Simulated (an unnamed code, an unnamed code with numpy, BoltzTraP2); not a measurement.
## SrC2: Seebeck coefficient, 600 K against p-type doping, fitted and tested on a withheld row

System: SrC2, 1 Sr and 2 C in the cell, space group I4/mmm. Cell as run: a = 4.462, b = 4.462, c = 4.462 Å, angles 125.1, 125.1, 81.4°, 3 atoms. From the study “Carriers in SrC2”.

Method: DFT PBEsol, scalar-relativistic, plane waves, PAW (unnamed code). Settings shared by all rows: cutoff 420 eV, Gaussian occupations. Semilocal functionals usually give gaps that are too small, and light masses that are too light along with them. Spin–orbit coupling is left out, which can shift and split bands of the heavier elements. The cell is held at the given size, where this functional leaves a pressure of -1.5 GPa; gaps, masses and elastic constants belong to that cell.

Boltzmann transport in rigid bands with a constant relaxation time, without phonon drag. Mean of the diagonal.

Computed values, one withheld:

| p-type doping (cm⁻³) | Seebeck coefficient, 600 K (μV/K) |
| --- | --- |
| 1.000e17 | 1002.8 |
| 1.000e18 | 804.4 |
| 3.000e18 | ? |
| 1.000e19 | 606.0 |
| 3.000e19 | 511.6 |
| 1.000e20 | 408.5 |
| 3.000e20 | 315.6 |
| 1.000e21 | 217.7 |

**Question.** Choose a law, fit it, and give the withheld Seebeck coefficient, 600 K (p-type doping = 3.000e18 cm⁻³).

**Law.** For a non-degenerate semiconductor the Seebeck coefficient moves by (k/e) ln 10 = 198 μV/K for each decade of carriers, a straight line in log10 n. Only rows with |S| over 200 μV/K (a picked bound, near the onset of degeneracy) and past any maximum of |S| are used. In symbols, S = c0 + c1 log10 n, with Seebeck coefficient, 600 K in μV/K.

**Fit.** Least squares on 7 rows: the means are 19.2791 for log10 n and 552.371 for the value; the sums about the means are Sxx = 11.8636 and Sxy = -2335.26. So c1 = Sxy/Sxx = -196.842 and c0 = 552.371 − c1 × 19.2791 = 4347.32.

| p-type doping (cm⁻³) | log10 n | computed | fit | computed − fit |
| --- | --- | --- | --- | --- |
| 1.000e17 | 17 | 1002.8 | 1001.01 | 1.79 |
| 1.000e18 | 18 | 804.4 | 804.16 | 0.24 |
| 1.000e19 | 19 | 606.0 | 607.32 | -1.32 |
| 3.000e19 | 19.477 | 511.6 | 513.43 | -1.83 |
| 1.000e20 | 20 | 408.5 | 410.48 | -1.98 |
| 3.000e20 | 20.477 | 315.6 | 316.59 | -0.99 |
| 1.000e21 | 21 | 217.7 | 213.64 | 4.06 |

The slope is -197 μV/K a decade, 99 % of the non-degenerate 198.

**Prediction.** At p-type doping = 3.000e18 cm⁻³, log10 n = 18.477, so the law predicts 710.27 μV/K. The computed value is 709.7 μV/K, 0.57 below the prediction (0.1 % of it). The row lies between fitted rows, so this is an interpolation. The miss is smaller than the rms residual of the fit, 2.06.

Measured cost of this study's runs, whether or not they are used above (unnamed code, PBEsol, SrC2, 3 atoms, cutoff 420 eV), all on 2 threads of AMD EPYC 7R43 (Zen 3), shared host:

| run | k-mesh | dense mesh | runs | wall time |
| --- | --- | --- | --- | --- |
| SCF | 6×6×6 | – | 1 | 0.71 s |
| relaxation of atoms | 10×10×10 | – | 1 | 9 s |
| SCF, dense-mesh levels and bands, from a saved state | 10×10×10 | 16×16×16 | 1 | 6.1 s |
| SCF and states at listed k-points, from a saved state | 10×10×10 | – | 3 | 2.2 to 4 s each |

[Hosts, paths, dates, database ids (printed as entryN), source tags and the programs' standing remarks are cut or masked in the printed files.]
